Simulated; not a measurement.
# What other settings do to the phonons of C3N4 (P-43m)

Which inputs matter for the phonons of C3N4 (P-43m), and which break the run?

Calculated with an electronic-structure code; DFT PBEsol, scalar-relativistic, plane waves, PAW.

Most raw output is cut from this account.

## Step 1: The starting structure

The structure is cubic, space group P-43m (No. 215). The conventional cell has a = 3.430 Å, b = 3.430 Å, c = 3.430 Å, α = 90.00°, β = 90.00°, γ = 90.00°. Nearest to C lie 4 N at 1.48 Å. N has 3 C at 1.48 Å nearest. Farther neighbours and most contacts between anions are not listed.

Coordinates:

```xyz
7
Lattice="3.4300 0.0000 0.0000 0.0000 3.4300 0.0000 0.0000 0.0000 3.4300" Properties=species:S:1:pos:R:3 pbc="T T T"
C     0.0000    0.0000    1.7150
C     1.7150    0.0000    0.0000
C     0.0000    1.7150    0.0000
N     0.8439    0.8439    2.5861
N     2.5861    2.5861    2.5861
N     0.8439    2.5861    0.8439
N     2.5861    0.8439    0.8439
```

## Step 2: Zone-centre response

The cell comes from relaxations at this level that are not shown. The zone centre is the only wavevector solved here; it holds the modes that light can see, as far as symmetry allows. The response to a homogeneous field gives the Born charges and the dielectric tensor, and its change with displacement the Raman tensors.

File input.yaml:

```yaml
crystal:
  lattice:
    - [3.430009653, 0.0, 0.0]
    - [0.0, 3.430009653, 0.0]
    - [0.0, 0.0, 3.430009653]
  atoms:
    - { symbol: C, position: [0.0, 0.0, 0.5] }
    - { symbol: C, position: [0.5, 0.0, 0.0] }
    - { symbol: C, position: [0.0, 0.5, 0.0] }
    - { symbol: "N", position: [0.2460314177, 0.2460314177, 0.7539685823] }
    - { symbol: "N", position: [0.7539685823, 0.7539685823, 0.7539685823] }
    - { symbol: "N", position: [0.2460314177, 0.7539685823, 0.2460314177] }
    - { symbol: "N", position: [0.7539685823, 0.2460314177, 0.2460314177] }
kpoints:
  mp_grid: { grid: [8, 8, 8] }
hamiltonian:
  xc: pbesol
scf:
  occupations: { method: fixed }
output:
  eigenvalues: true
phonons:
  method: dfpt
  dielectric: true
  rigid_motions: translations
  raman: true
```

On the command line:

```console
$ dft run input.yaml --threads 4 --pin off --max-ram 7168MiB --backend cpu --events-out ev --progress --plain --runs-dir out
```

The job ended after 6.2 min (4 threads of Arm Neoverse N1, shared host; peak memory 1.3 GiB).

This step gave:

```yaml
gap_on_the_k_mesh: 2.438 eV
volume_per_atom: 5.765 Å³
sum_rule_residual_before_enforcement: 1.41e-5 eV/Å²
miss_of_the_charge_sum_rule: 0.003758 e
estimated_error_of_the_dielectric_tensor: 0.01513
estimated_error_of_the_born_charges: 0.01010 e
point_group: -43m
highest_optical_mode_at_the_zone_centre_no_lo_to_term: 1233 cm⁻¹
lowest_optical_zone_centre_mode: 714.7 cm⁻¹
mean_high_frequency_dielectric_constant: 5.31
largest_born_charge_third_of_the_trace: 2.026 e
mean_static_dielectric_constant: 7.484
top_of_the_zone_centre_spectrum_with_the_field: 1283 cm⁻¹
```

Without the LO-TO term. Patterns of degenerate modes are one choice out of their space. Modes at Γ, with each element's share of the kinetic energy:

```
mode  frequency (cm⁻¹)  symmetry  C %  N %
   1               0.0  acoustic   39   61
   2               0.0  acoustic   39   61
   3               0.0  acoustic   39   61
   4             714.7        T2    8   92
   5             714.7        T2    8   92
   6             714.7        T2    8   92
   7             717.8        T1   41   59
   8             717.8        T1   41   59
   9             717.8        T1   41   59
  10             808.5        T1   59   41
  11             808.5        T1   59   41
  12             808.5        T1   59   41
  13             959.2        A1    0  100
  14            1011.6        T2   66   34
  15            1011.6        T2   66   34
  16            1011.6        T2   66   34
  17            1073.4         E    0  100
  18            1073.4         E    0  100
  19            1232.9        T2   87   13
  20            1232.9        T2   87   13
  21            1232.9        T2   87   13
```

Displacements in mode 5 (714.7 cm⁻¹), the largest set to 1:
```
C1   0.00 -0.20  0.36
C2  -0.01 -0.20  0.19
C3   0.00 -0.38  0.19
N4   1.00  0.66 -0.68
N5   0.03 -0.30  0.36
N6  -0.99  0.64 -0.66
N7  -0.02 -0.33  0.34
```

Displacements in mode 21 (1232.9 cm⁻¹), the largest set to 1:
```
C1   0.00  1.00 -0.09
C2   0.00  1.00  0.13
C3   0.00 -0.74  0.13
N4   0.06 -0.28 -0.11
N5   0.08 -0.26  0.04
N6  -0.06 -0.28 -0.11
N7  -0.08 -0.26  0.04
```

Before it was imposed, the acoustic sum rule was missed by 1.4e-5 eV/Å² and the charge sum rule by 0.0038 e. Small misses are needed for a sound result but don't prove that mesh and cutoff are converged. The lowest optical mode is real, 715 cm⁻¹.

## Step 3: Test: a typed displacement of 0.3 Å

The change under test: a typed displacement of 0.3 Å. A short step drowns in force noise and a long one picks up anharmonic terms. Against the base run the input also has finite displacements, to which this key belongs, in place of linear response, in the unit cell, no field response, no Raman tensors and a cap on SCF iterations.

input.yaml, as its differences from that of step 2:

```diff
@@ -19,2 +19,3 @@
   occupations: { method: fixed }
+  max_iter: 80
 output:
@@ -22,5 +23,4 @@
 phonons:
-  method: dfpt
-  dielectric: true
-  rigid_motions: translations
-  raman: true
+  method: fd
+  supercell: [1, 1, 1]
+  amplitude: 0.3
```

Run time: 3 min. Hardware: 4 threads; peak memory 0.45 GiB.

Numbers from this step:

```yaml
sum_rule_residual_before_enforcement: 0.05526 eV/Å²
lowest_optical_zone_centre_mode: 713.9 cm⁻¹
```

Without the LO-TO term. Patterns of degenerate modes are one choice out of their space. Modes at Γ, with each element's share of the kinetic energy:

```
mode  frequency (cm⁻¹)  symmetry  C %  N %
   1               0.0  acoustic   39   61
   2               0.0  acoustic   39   61
   3               0.0  acoustic   39   61
   4             713.9        T2    8   92
   5             713.9        T2    8   92
   6             713.9        T2    8   92
   7             716.7        T1   41   59
   8             716.7        T1   41   59
   9             716.7        T1   41   59
  10             809.0        T1   59   41
  11             809.0        T1   59   41
  12             809.0        T1   59   41
  13             958.7        A1    0  100
  14            1011.1        T2   66   34
  15            1011.1        T2   66   34
  16            1011.1        T2   66   34
  17            1073.3         E    0  100
  18            1073.3         E    0  100
  19            1232.8        T2   87   13
  20            1232.8        T2   87   13
  21            1232.8        T2   87   13
```

With finite displacements and a typed displacement of 0.3 Å in place of linear response, the modes at Γ move by up to 1.1 cm⁻¹. The program judged the typed step too long and went on with 0.0375 Å, as its log says.

## Step 4: Test: listed wavevectors

The change under test: listed wavevectors. Wavevectors can be solved one by one, with no interpolation. Against the base run the input also has no field response and no Raman tensors.

input.yaml, as its differences from that of step 3:

```diff
@@ -19,3 +19,2 @@
   occupations: { method: fixed }
-  max_iter: 80
 output:
@@ -23,4 +22,3 @@
 phonons:
-  method: fd
-  supercell: [1, 1, 1]
-  amplitude: 0.3
+  method: dfpt
+  qpoints: [[0.5, 0, 0], [0.5, 0.5, 0], [0.25, 0, 0]]
```

Run time: 9 min. Hardware: 4 threads; peak memory 1.4 GiB.

Numbers from this step:

| Item | Value |
| --- | --- |
| sum-rule residual before enforcement | 1.06e-5 eV/Å² |
| lowest optical zone-centre mode | 714.7 cm⁻¹ |

Frequencies (cm⁻¹) solved at each listed wavevector; negative means imaginary. Points related by symmetry give equal rows. Frequencies by wavevector, by row:

```
q in reciprocal lattice units  mode 1  mode 2  mode 3  mode 4  mode 19  mode 20  mode 21
                      0.5 0 0   401.3   401.3   553.7   553.7     1060     1181     1311
                    0.5 0.5 0   388.6   554.5   554.5   631.8     1136     1159     1197
                     0.25 0 0   253.1   253.1   347.1   635.9     1168     1168     1298
```

Without the LO-TO term. Patterns of degenerate modes are one choice out of their space. Modes at Γ, with each element's share of the kinetic energy:

(Unchanged from step 2.)

Solved one by one, the lowest modes are 401.3 cm⁻¹ at q = (0.5, 0, 0), 388.6 cm⁻¹ at q = (0.5, 0.5, 0) and 253.1 cm⁻¹ at q = (0.25, 0, 0).

## Step 5: What came out

- highest optical mode at the zone centre (no LO-TO term), base: 1233 cm⁻¹
- lowest optical zone-centre mode, base: 715 cm⁻¹
- highest optical mode at the zone centre (no LO-TO term), a typed displacement of 0.3 Å: 1233 cm⁻¹
- lowest optical zone-centre mode, a typed displacement of 0.3 Å: 714 cm⁻¹
- highest optical mode at the zone centre (no LO-TO term), listed wavevectors: 1233 cm⁻¹
- lowest optical zone-centre mode, listed wavevectors: 715 cm⁻¹

What this shows: With finite displacements and a typed displacement of 0.3 Å in place of linear response, the modes at Γ move by up to 1.1 cm⁻¹. The program judged the typed step too long and went on with 0.0375 Å, as its log says. Solved one by one, the lowest modes are 401.3 cm⁻¹ at q = (0.5, 0, 0), 388.6 cm⁻¹ at q = (0.5, 0.5, 0) and 253.1 cm⁻¹ at q = (0.25, 0, 0). These are harmonic frequencies at zero temperature: anharmonic shifts, linewidths and thermal expansion are left out.

[Logs are printed without paths, hosts, clocks, repeated set-up lines and the standing remarks that a program may print on its own settings, such as how far it seeks lower states.]

[Hosts, paths, dates, database ids (printed as entryN), source tags and the programs' standing remarks are cut or masked in the printed files.]
